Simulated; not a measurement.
# Quasiparticle gap of LuBi2O4Cl (P4/mmm), part 2 of 3

How far does one-shot GW move the HSE06 gap of LuBi2O4Cl (P4/mmm)?

HSE06, then G0W0 on it, plane waves, PAW. Known limits of the many-body steps: finite bands, screening cutoff and k mesh; no spin-orbit coupling in G0W0.

So far. Step 2 (HSE06 levels on the mesh and at listed points): Over mesh and listed points the gap is 2.474 eV, from k = (0.000, 0.500, 0.500) to k = Γ. The least direct gap found is 2.690 eV, at k = Γ. The program's warnings for this run: metallic iterate.

In doubt: masses and optical values from hybrid runs of this build are listed as unsure, which bears on the screening that GW takes from such a start; one-shot GW on d or f shells is unsure, so the values of those runs are not to be relied on.

### Step 3. The quasiparticle correction

G0W0 replaces the xc potential by a self-energy built once from the orbitals of the start. Levels are corrected in the window of bands that the input names, at points of the mesh.

This step: G0W0 on HSE06, plane waves, PAW.

Input file input.yaml:

```yaml
crystal:
  lattice:
    - [3.8232, 0.0, 0.0]
    - [0.0, 3.8232, 0.0]
    - [0.0, 0.0, 8.856]
  atoms:
    - { symbol: Lu, position: [0.0, 0.0, 0.0] }
    - { symbol: Bi, position: [0.5, 0.5, 0.7193] }
    - { symbol: Bi, position: [0.5, 0.5, 0.2807] }
    - { symbol: Cl, position: [0.0, 0.0, 0.5] }
    - { symbol: O, position: [0.5, 0.0, 0.848] }
    - { symbol: O, position: [0.0, 0.5, 0.848] }
    - { symbol: O, position: [0.5, 0.0, 0.152] }
    - { symbol: O, position: [0.0, 0.5, 0.152] }
kpoints:
  mp_grid: { grid: [6, 6, 2] }
hamiltonian:
  xc: hse06
  pseudopotentials: { kind: paw, source: dft }
scf:
  occupations: { method: fixed }
gw:
  n_empty_bands: 769
  ecut_chi: 190.0
  qp_bands: [v2, c2]
  qp_kpoints: band_edges
  screening: { model: contour_deformation }
```

Run with:

```sh
> dft run input.yaml --threads 4 --pin off --max-ram 138240MiB --backend cuda --events-out ev --progress --plain --runs-dir out --devices 1 --max-vram 26GiB
```

Numbers of over 12 decimals in the logs are rounded to 6 here.

Output:

```text
GPUs: using 1 of 1 available (devices: 1).
[...]
GPU FFT provider: cuFFT
GPU libraries: cuBLAS 13.8.2, cuFFT 12.4.0, cuSOLVER 12.3.4
Crystal: 8 atoms, lattice volume = 129.447 Å³
Basis set: ecut = 930 eV, 8345 PW (Γ)
Bands: 62, of which v1, the nominal top of the filled ones, is band 51 counted from 1 (50 counted from 0)
Symmetry: 16 space group operations
[...]
k-points: 20 of 72
[...]
GPU buffer pool allocated for 202500 grid points (all kernels)
[...]
SCF iter   1: F=—  HF=-50255.166892 eV  |F-HF|=—  |Δ(HF+E_count)|=         —  Δρ=8.03e-2  dr2=2.09e1  ethr=1.00e-1  ⟨swp⟩=4.0  Hψ=3374  notcnv=0
[...]
SCF iter   9: F=-50249.778569 eV  HF=-50249.778597 eV  |F-HF|=2.75e-5  |Δ(HF+E_count)|=   6.48e-5  Δρ=1.62e-4  dr2=3.42e-5  ethr=3.84e-7  ⟨swp⟩=4.0  Hψ=3543  notcnv=0
SCF 1 stopped early in 9 iterations: F = -50249.778569 eV  dr2 = 3.42e-5
[...]
GPU FFT provider: cuFFT
GPU libraries: cuBLAS 13.8.2, cuFFT 12.4.0, cuSOLVER 12.3.4
[...]
GPU buffer pool allocated for 202500 grid points (all kernels)
[...]
Frozen-core exchange: fock
SCF iter   1: F=—  HF=-50254.573443 eV  |F-HF|=—  |Δ(HF+E_count)|=         —  Δρ=1.42e-2  dr2=1.82e-1  ethr=3.35e-7  ⟨swp⟩=8.3  Hψ=6967  notcnv=0
[...]
SCF iter   8: F=-50254.513559 eV  HF=-50254.513565 eV  |F-HF|=6.53e-6  |Δ(HF+E_count)|=   1.58e-5  Δρ=6.60e-5  dr2=8.40e-6  ethr=4.70e-8  ⟨swp⟩=3.1  Hψ=3408  notcnv=0
SCF 2 stopped early in 8 iterations: F = -50254.513559 eV  dr2 = 8.40e-6
hybrid outer 1: dexx = +3.952e-2 eV, tail = 5.36e-4 eV
GPU FFT provider: cuFFT
GPU libraries: cuBLAS 13.8.2, cuFFT 12.4.0, cuSOLVER 12.3.4
GPU buffer pool allocated for 202500 grid points (all kernels)
[...]
Frozen-core exchange: fock
SCF iter   1: F=—  HF=-50254.511953 eV  |F-HF|=—  |Δ(HF+E_count)|=         —  Δρ=9.13e-5  dr2=1.51e-5  ethr=2.63e-6  ⟨swp⟩=2.9  Hψ=2771  notcnv=0
[...]
SCF iter   4: F=-50254.511957 eV  HF=-50254.511957 eV  |F-HF|=1.63e-8  |Δ(HF+E_count)|=   2.43e-7  Δρ=6.07e-6  dr2=3.73e-8  ethr=4.79e-10  ⟨swp⟩=3.2  Hψ=3335  notcnv=0
SCF 3 converged in 4 iterations: F = -50254.511957 eV  dr2 = 3.73e-8
[...]
the search or the solves at the SCF's close may have found levels that the self-consistency loop had missed (the run counts none). By its estimate they hold under 1e-12 electrons; where the run keeps them, the occupations were computed again with them
[...]
NSCF: frozen V_eff on 20 k-points
Exchange-term sweep: 0 of 20 (spin, k) points
Exchange-term sweep: 1 of 20 (spin, k) points
Exchange-term sweep: 2 of 20 (spin, k) points
Exchange-term sweep: 3 of 20 (spin, k) points
Exchange-term sweep: 4 of 20 (spin, k) points
Exchange-term sweep: 5 of 20 (spin, k) points
Exchange-term sweep: 6 of 20 (spin, k) points
Exchange-term sweep: 7 of 20 (spin, k) points
Exchange-term sweep: 8 of 20 (spin, k) points
Exchange-term sweep: 9 of 20 (spin, k) points
Exchange-term sweep: 10 of 20 (spin, k) points
Exchange-term sweep: 11 of 20 (spin, k) points
Exchange-term sweep: 12 of 20 (spin, k) points
Exchange-term sweep: 13 of 20 (spin, k) points
Exchange-term sweep: 14 of 20 (spin, k) points
Exchange-term sweep: 15 of 20 (spin, k) points
Exchange-term sweep: 16 of 20 (spin, k) points
Exchange-term sweep: 17 of 20 (spin, k) points
Exchange-term sweep: 18 of 20 (spin, k) points
Exchange-term sweep: 19 of 20 (spin, k) points
Exchange-term sweep: 20 of 20 (spin, k) points
G₀W₀ screening: q 1/20
[... further progress lines ...]
[...]
Free energy (F): -50254.511956 eV
Frozen-core exchange: fock
[...]
Internal energy: -50254.511956 eV  (E = F + TS)
E sigma→0 (E₀):  -50254.511956 eV
Fermi energy:    9.887294 eV
[...]
--- Band table (eV; the first three rows and the last of 20) ---
  k-point 0: bands = [... 47 lower, 8.8960, 8.8960, 8.9129, 9.6711, 12.3645, 15.2094, 16.7734, 16.7734, ... 1 higher]
  k-point 1: bands = [... 47 lower, 8.8973, 8.8973, 8.9053, 9.1540, 12.9424, 14.5233, 16.8061, 16.8061, ... 1 higher]
  k-point 2: bands = [... 47 lower, 8.6728, 8.7199, 8.7747, 9.7589, 13.3693, 15.3222, 16.0593, 16.9984, ... 1 higher]
  k-point 19: bands = [... 47 lower, 8.7021, 9.0151, 9.1763, 9.6331, 14.7411, 14.7411, 16.3902, 16.3902, ... 1 higher]
  guard bands above this table: 6 of the run's 62 bands. The solve was not asked for them (output.publish_guard_bands: true or output.eigenvalues: true publishes all)
--- G₀W₀: contour deformation, 7 samples at zero and on the imaginary axis and 2 off it, 72 q-points, 769 empty bands' worth ---
  eigenvalues of the whole cell's RPA ε∞ on this k-mesh (on a slab, of 1 + 4πα/V) = 4.0525, 4.3964, 4.3964; static W/v taken at q = 0 is 0.235312
  bands read: the sum over 820 bands ends inside a degenerate multiplet in 1 slot, whose members it reads at an even weight; the widest, k=0: bands 820 to 821 (counted from 1) at 1/2 each
  gw.qp_kpoints: band_edges: 16 of 20 stored k-points solved, in 2 passes; an edge of the gap read off the rows below is read off those points alone
    valence top: of the k-points left out ik 14 came nearest to being solved in a further pass, in band 51 (counted from 1, as in the quasiparticle table): it holds the edge there only if its correction is more favourable than any solved in that band by at least 0.372 eV; those differ by 0.358 eV
    conduction bottom: of the k-points left out ik 12 came nearest to being solved in a further pass, in band 52 (counted from 1, as in the quasiparticle table): it holds the edge there only if its correction is more favourable than any solved in that band by at least 2.267 eV; those differ by 0.185 eV
    ik  band        ε_KS         Σx   Σc(E_QP)       V_xc       Z   E_QP_lin       E_QP  E_QP is
     0    50      8.9129   -28.1092     4.1657   -23.8930  0.7701     8.8623     8.8624  root
     0    51      9.6711   -24.9499     2.8875   -21.8821  0.7877     9.4905     9.4908  root
     0    52     12.3645    -9.4986    -3.4143   -13.0668  0.8464    12.5185    12.5184  root
     0    53     15.2094   -10.4501    -3.9095   -14.5945  0.8332    15.4447    15.4443  root
     1    50      8.9053   -28.0769     4.1617   -23.8627  0.7702     8.8527     8.8528  root
     1    51      9.1540   -24.6887     3.2811   -21.2093  0.7826     8.9554     8.9558  root
     1    52     12.9424   -10.4372    -3.4951   -14.1636  0.8414    13.1739    13.1735  root
     1    53     14.5233   -10.1720    -3.6336   -13.9744  0.8367    14.6923    14.6920  root
     2    50      8.7747   -27.8010     4.1362   -23.6000  0.7706     8.7099     8.7099  root
     2    51      9.7589   -24.4633     2.7489   -21.5134  0.7897     9.5574     9.5578  root
     2    52     13.3693   -10.5940    -3.4019   -14.2177  0.8363    13.5914    13.5910  root
     2    53     15.3222   -10.2459    -3.9154   -14.4332  0.8332    15.5946    15.5941  root
     3    50      8.9626   -24.2913     2.9979   -21.0467  0.7866     8.7153     8.7159  root
     3    51      9.4121   -24.0128     2.9410   -20.8245  0.7866     9.1642     9.1648  root
     3    52     13.8824   -11.2895    -3.5142   -15.0928  0.8318    14.1720    14.1715  root
     3    53     14.5604    -9.6492    -3.7030   -13.5442  0.8390    14.7527    14.7524  root
     4    50      9.2042   -22.5509     2.3722   -19.8015  0.7947     8.8255     8.8269  root
     4    51      9.6409   -23.9825     2.7635   -21.0130  0.7894     9.4345     9.4349  root
     4    52     14.6128    -9.5906    -3.6315   -13.4431  0.8350    14.8340    14.8336  root
     4    53     15.1796   -11.3879    -3.7386   -15.4447  0.8199    15.4986    15.4977  root
     5    50      8.9191   -23.4101     2.6480   -20.4527  0.7922     8.6088     8.6097  root
     5    51      9.7520   -23.0763     2.4573   -20.3176  0.7934     9.4499     9.4507  root
     5    52     15.1926   -10.7533    -3.5640   -14.6176  0.8240    15.4937    15.4930  root
     5    53     15.2230   -10.0926    -3.8339   -14.1926  0.8320    15.4896    15.4890  root
     6    50      9.5091   -23.6720     2.8032   -20.6719  0.7882     9.3119     9.3122  root
     6    51      9.5355   -22.7511     2.2002   -20.1617  0.7980     9.1449     9.1463  root
     6    52     14.0827    -9.5895    -3.5160   -13.3407  0.8357    14.3182    14.3177  root
     6    53     16.1663   -11.8736    -3.9857   -16.2131  0.8080    16.5213    16.5202  root
     7    50      8.8618   -24.0853     2.8351   -20.9745  0.7899     8.5852     8.5860  root
     7    51      9.8873   -22.7163     2.2530   -20.1383  0.7966     9.5614     9.5623  root
     7    52     14.8297   -10.8258    -3.3508   -14.4737  0.8242    15.1276    15.1269  root
     7    53     15.9476   -10.8345    -3.9735   -15.1237  0.8229    16.2643    16.2634  root
     8    50      8.9514   -27.6963     4.1076   -23.5476  0.7708     8.9103     8.9103  root
     8    51      9.6498   -24.2077     2.7275   -21.2602  0.7904     9.4294     9.4298  root
     8    52     13.9224   -10.4634    -3.5368   -14.2312  0.8342    14.1537    14.1533  root
     8    53     15.5475    -9.0936    -3.8966   -13.2110  0.8347    15.7686    15.7681  root
     9    50      8.9699   -27.7652     4.1119   -23.6057  0.7709     8.9224     8.9224  root
     9    51      9.5186   -23.5628     2.7165   -20.5585  0.7894     9.2301     9.2309  root
     9    52     14.4995   -11.4167    -3.6377   -15.3645  0.8272    14.8103    14.8096  root
     9    53     14.8869    -9.6015    -3.8068   -13.6097  0.8376    15.0887    15.0883  root
[...]
15    50      8.8347   -26.6588     4.1651   -22.4563  0.7694     8.7972     8.7973  root
    15    51      9.2597   -28.2389     4.1949   -24.0126  0.7722     9.2283     9.2283  root
    15    52     15.1572   -10.8303    -3.6513   -14.8108  0.8257    15.4872    15.4864  root
    15    53     15.1823    -9.8472    -3.6428   -13.7903  0.8297    15.4834    15.4827  root
    18    50      9.1762   -26.0224     3.5380   -22.5069  0.7713     9.1987     9.1987  root
    18    51      9.6331   -29.7692     4.5585   -25.1721  0.7738     9.5945     9.5945  root
    18    52     15.0004   -10.4482    -3.5278   -14.3150  0.8273    15.3402    15.3394  root
    18    53     15.0004   -10.4482    -3.5278   -14.3150  0.8273    15.3402    15.3394  root
    19    50      9.1763   -26.0223     3.5382   -22.5065  0.7713     9.1987     9.1987  root
    19    51      9.6331   -29.7696     4.5590   -25.1718  0.7738     9.5942     9.5942  root
    19    52     14.7411    -9.9253    -3.5237   -13.7422  0.8313    15.0349    15.0343  root
    19    53     14.7411    -9.9253    -3.5237   -13.7422  0.8313    15.0349    15.0343  root
```

Wall time 7.7 min (1 × NVIDIA H100 80GB HBM3 (shared by 3 runs) with 4 threads of AMD EPYC 7R13 (Zen 3), shared host); peak memory 9.9 GiB.

This step gave:

```
bands summed                                    : 820
RPA ε∞ on this mesh (eigenvalues)               : 4.053, 4.396, 4.396
plane waves in the screening matrix             : 767
q-points in the mesh                            : 72
G0W0 gap over the corrected points              : 2.924 eV
k of the valence top                            : -0.5, -0.5, 0
k of the conduction bottom                      : 0, 0, 0
starting gap on the mesh                        : 2.477 eV
Z at the valence top                            : 0.7738
Z at the conduction bottom                      : 0.8464
least direct G0W0 gap over the corrected points : 3.028 eV
```

Over 16 of 20 irreducible mesh points the G0W0 gap is 2.924 eV, from k = (-0.500, -0.500, 0.000) to k = Γ. The HSE06 gap of this run on the mesh is 2.477 eV. Other states bound it: the two that bound the G0W0 gap lie 2.731 eV apart in HSE06, so state for state the correction is 2.924 − 2.731 = +0.193 eV, while gap against gap it is 2.924 − 2.477 = +0.447 eV. The start of this run differs from the step before in mesh (4×4×2 and 6×6×2), files (soft_1 PAW and hard PAW) and plane-wave cutoff (420 eV and 930 eV). The program's warnings for this run: metallic iterate.

Labels follow the order of the start: v1 is the top filled band, c1 the lowest empty one; levels that stay degenerate share a row, the window can cut a multiplet, doubted levels are not marked in this list, bands outside the window were not corrected, and the list may be a part of the corrected levels. Levels before and after the correction, in eV, zero at the valence-band top of each column:

```tsv
	conduction bottom	valence top
HSE06	2.48	0.00
G0W0	2.92	0.00
```

```tsv
	level	occupation	energy (eV)
HSE06	Γ v2	2	-0.974
HSE06	Γ v1	2	-0.216
HSE06	Γ c1	0	2.477
HSE06	Γ c2	0	5.322
HSE06	(-0.5 -0.5 0) v2	2	-0.711
HSE06	(-0.5 -0.5 0) v1	2	-0.254
HSE06	(-0.5 -0.5 0) c1-c2	0	5.113
G0W0	Γ v2	2	-0.732
G0W0	Γ v1	2	-0.104
G0W0	Γ c1	0	2.924
G0W0	Γ c2	0	5.850
G0W0	(-0.5 -0.5 0) v2	2	-0.396
G0W0	(-0.5 -0.5 0) v1	2	0.000
G0W0	(-0.5 -0.5 0) c1-c2	0	5.745
```

The parts of the quasiparticle energy for the two states that bound the G0W0 gap, in eV on the run's own scale (QP = start + Σx + Σc − Vxc, with Σc at the quasiparticle energy):

```tsv
edge	k	band	start	Σx	Σc	Vxc	Z	QP
valence top	(-0.500, -0.500, 0.000)	51	9.633	−29.769	4.559	−25.172	0.774	9.595
conduction bottom	Γ	52	12.364	−9.499	−3.414	−13.067	0.846	12.518
```

For a hybrid start, Vxc holds its share of exact exchange.

(Continued in part 3 of 3.)

[Paths, hosts, dates, memory and timing lines, banners, echoed tables and standing remarks are left out of the program output.]

[Logs are printed without paths, hosts, clocks, repeated set-up lines and the standing remarks that a program may print on its own settings, such as how far it seeks lower states.]

[Runs of the session that timed out or met a known fault of the program may be left out.]

[Cells called generated may have been cut or substituted from an entry of the Crystallography Open Database or the Materials Project.]

[Hosts, paths, dates, database ids (printed as entryN), source tags and the programs' standing remarks are cut or masked in the printed files.]

[Where an RPA ε∞ is given, it is that of the G0W0 mesh and is not shown converged in it. Names of k-points follow the symmetry that the program found, which can be lower than the space group named. Band edges on a path are those of the sampled points; other points can move an edge, and change direct to indirect where valleys lie close.]

[Hybrid gaps are those of their k-mesh and are not shown converged in it.]
